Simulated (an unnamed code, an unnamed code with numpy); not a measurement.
# Strain and the band edges of ZrO2, part 2 of 2

What does a small strain do to the gap and valleys of ZrO2? The cell was relaxed beforehand at this level; its volume lies 0.6 % under that of the starting entry.

unnamed code; DFT PBEsol, scalar-relativistic, plane waves, PAW; PAW set soft_1.

So far. Step 5 (Strained cell: uniform, -0.5 %): The pressure is 3.06 GPa.

## 9. Strained cell: along z, -0.5 %

The same strain reversed: the difference of the two runs gives the linear term.

The cell differs from the one that the last finished run ended in (c 5.204 → 5.153 Å).

File input.yaml:

```yaml
crystal:
  lattice:
    - [3.5844375857, 0.0, 0.0]
    - [0.0, 3.5844375857, 0.0]
    - [0.0, 0.0, 5.1525188119]
  atoms:
    - { symbol: Zr, position: [0.0, 0.0, 0.0] }
    - { symbol: Zr, position: [0.5, 0.5, 0.5] }
    - { symbol: O, position: [0.0, 0.5, 0.2012147424] }
    - { symbol: O, position: [0.0, 0.5, 0.7012147424] }
    - { symbol: O, position: [0.5, 0.0, 0.2987852576] }
    - { symbol: O, position: [0.5, 0.0, 0.7987852576] }
kpoints:
  mp_grid: { grid: [4, 4, 4] }
hamiltonian:
  xc: pbesol
  pseudopotentials: { kind: paw, paw: { folder: soft_1 }, xc_functional: pbe }
scf:
  occupations: { method: gaussian, width: 0.01 }
  n_extra_bands: 9
output:
  forces: true
  stress: true
  eigenvalues: true
  eigenstates:
    kpoints:
      - [0.0, 0.0, 0.0]
      - [0.0, 0.5, 0.0]
      - [0.5, 0.0, 0.0]
      - [-0.21627841, -0.21627841, 0.0]
      - [-0.21627841, 0.21627841, 0.0]
  write_potential: true
  volumetric_format: npy
basis:
  ecutwfc: 600.0
relax:
  adjacent_minimum: "off"
  f_tol: 0.002
  max_steps: 30
```

Command:

```bash
> dft run input.yaml --threads 8 --pin off --max-ram 16384MiB --backend cpu --events-out ev --progress --plain --runs-dir out
```

Numbers of over 12 decimals in the logs are rounded to 6 here.

Log:

```text
[...]
Crystal: 6 atoms, lattice volume = 66.201 Å³
Basis set: ecut = 600 eV, 2197 PW (Γ), exchange–correlation on 60×60×90 points (8 copies of the dense FFT grid, shifted against one another)
Bands: 33, of which v1, the nominal top of the filled ones, is band 24 counted from 1 (23 counted from 0)
Symmetry: 16 space group operations
[...]
--- Relaxed structure (4 steps of the walk, 4 accepted, 0 SCFs on fresh bases) ---
  F+E_penalty+E_count = -10511.46400128 eV   max|allowed force component| = 8.844e-4 eV/Å
  atoms:
    - { symbol: Zr, position: [0, 0, 0] }
    - { symbol: Zr, position: [0.5, 0.5, 0.5] }
    - { symbol: O, position: [0, 0.5, 0.202802] }
    - { symbol: O, position: [0, 0.5, 0.702802] }
    - { symbol: O, position: [0.5, 0, 0.297198] }
    - { symbol: O, position: [0.5, 0, 0.797198] }
[key lines of the parts left out:]
SCF converged after 2 iterations
Free energy (F): -10511.464001 eV
Fermi energy:    13.295743 eV
P = ⅓ Tr σ = 0.7697 GPa (7.697 kbar)
```

Elapsed: 3.4 s, on 8 threads of Arm Neoverse V1, shared host; peak memory 0.5 GiB; 21 s of CPU time.

From the run's Fermi level; bands 1 to 24 are filled. Levels at the listed points:

| k1 | k2 | k3 | band 22 (eV) | band 23 (eV) | band 24 (eV) | band 25 (eV) | band 26 (eV) | band 27 (eV) |
| --- | --- | --- | --- | --- | --- | --- | --- | --- |
| 0 | 0 | 0 | -2.127 | -2.127 | -2.094 | 1.99 | 2.511 | 3.156 |
| 0 | 0.5 | 0 | -3.463 | -2.095 | -2.095 | 2.421 | 2.421 | 3.418 |
| 0.5 | 0 | 0 | -3.463 | -2.095 | -2.095 | 2.421 | 2.421 | 3.418 |
| -0.2163 | -0.2163 | 0 | -2.255 | -2.159 | -1.974 | 2.798 | 3.025 | 3.083 |
| -0.2163 | 0.2163 | 0 | -2.255 | -2.159 | -1.974 | 2.798 | 3.025 | 3.083 |

## 10. Deformation potentials

Levels of different cells share no zero. Differences between bands need none; single edges are taken against the potential at the nuclei and a deep semicore band.

This step: DFT PBEsol, scalar-relativistic, plane waves, PAW; PAW set soft_1 (unnamed code with numpy post-processing).

Numbers from this step:

* modulus for uniform scaling (Voigt): 196.2 GPa
* conduction volume potential: 1.243 eV, from the deepest semicore band
* valence volume potential: 4.422 eV, from the deepest semicore band
* longitudinal constants: 372.1, 372.1, 308 GPa, along x, y and z of the run's Cartesian frame, ions relaxed
* effective acoustic potentials: 3.64, 6 eV, electrons and holes, as the scattering model takes them: the volume part, with a shear part where a uniaxial potential or b and d were obtained; below cubic symmetry the r.m.s. over the strain directions that were run, each counted once
* bulk modulus: 184.5 GPa
* volume deformation potential of the gap: -3.179 eV, dE_gap/dlnV
* pressure coefficient of the gap: 3.3 meV/GPa

Central differences at +-0.005; hydro per unit volume strain; mean over a degenerate set; potential at the nuclei: smooth potential under a Gaussian of 0.2 Å, mean over atoms; neither reference gives absolute potentials. Deformation, by row:

| strain | band | point | kx (Å⁻¹) | ky (Å⁻¹) | kz (Å⁻¹) | dE/d(strain), from the electrostatic potential at the nuclei (eV) | the same from the deepest semicore band (eV) | lowest branch less the mean (eV) | highest branch less the mean (eV) |
| --- | --- | --- | --- | --- | --- | --- | --- | --- | --- |
| hydro | conduction | Γ | 0 | 0 | 0 | -0.204 | 1.243 | - | - |
| hydro | conduction | X | 0 | -0.876 | 0 | -0.938 | 0.509 | 0 | 0 |
| hydro | valence | Γ-M 0.43 | -0.379 | -0.379 | 0 | 2.975 | 4.422 | - | - |
| xx | conduction | Γ | 0 | 0 | 0 | -2.689 | -0.695 | - | - |
| xx | conduction | X | 0 | -0.876 | 0 | 0.373 | 2.366 | 0 | 0 |
| xx | conduction | X | -0.876 | 0 | 0 | -6.473 | -4.479 | 0 | 0 |
| xx | valence | Γ-M 0.43 | -0.379 | -0.379 | 0 | 6.024 | 8.017 | - | - |
| zz | conduction | Γ | 0 | 0 | 0 | 4.752 | 5.094 | - | - |
| zz | conduction | X | 0 | -0.876 | 0 | 3.272 | 3.613 | 0 | 0 |
| zz | valence | Γ-M 0.43 | -0.379 | -0.379 | 0 | -3.134 | -2.793 | - | - |

One per cent more volume, by uniform scaling, moves the gap of 4.00 eV by -32 meV.

## 11. Outcome

| Item | Value |
| --- | --- |
| modulus for uniform scaling (Voigt) | 196.2 GPa |
| conduction volume potential | 1.243 eV, from the deepest semicore band |
| valence volume potential | 4.422 eV, from the deepest semicore band |
| longitudinal constants | 372.1, 372.1, 308 GPa, along x, y and z of the run's Cartesian frame, ions relaxed |
| effective acoustic potentials | 3.64, 6 eV, electrons and holes, as the scattering model takes them: the volume part, with a shear part where a uniaxial potential or b and d were obtained; below cubic symmetry the r.m.s. over the strain directions that were run, each counted once |
| bulk modulus | 184.5 GPa |
| volume deformation potential of the gap | -3.179 eV, dE_gap/dlnV |
| pressure coefficient of the gap | 3.3 meV/GPa |

**Reading.** The gap changes by -3.18 eV per unit of uniform volume strain, and by 3 meV per GPa of hydrostatic pressure. Uniform shrinking of the cell opens the gap. Pressure strains the axes unevenly, so the pressure coefficient follows from the strain along each axis and is not the volume potential over the bulk modulus. Differences between bands need no reference. Shifts of a single edge depend on the reference, and neither one used here is absolute. Spin–orbit coupling is left out, which can shift and split bands of the heavier elements. A valley off the symmetry points is so flat that its masses mean little at room temperature. The PAW files were made for PBE, whichever functional acts on the valence electrons. Below cubic symmetry pressure strains the axes unequally, so the pressure coefficient is built from the potentials along the axes and differs from −a/B.

[Launcher and loader lines and one remark on files are left out of these logs.]

[Logs are printed without paths, hosts, clocks, repeated set-up lines and the standing remarks that a program may print on its own settings, such as how far it seeks lower states.]

[Hosts, paths, dates, database ids (printed as entryN), source tags and the programs' standing remarks are cut or masked in the printed files.]
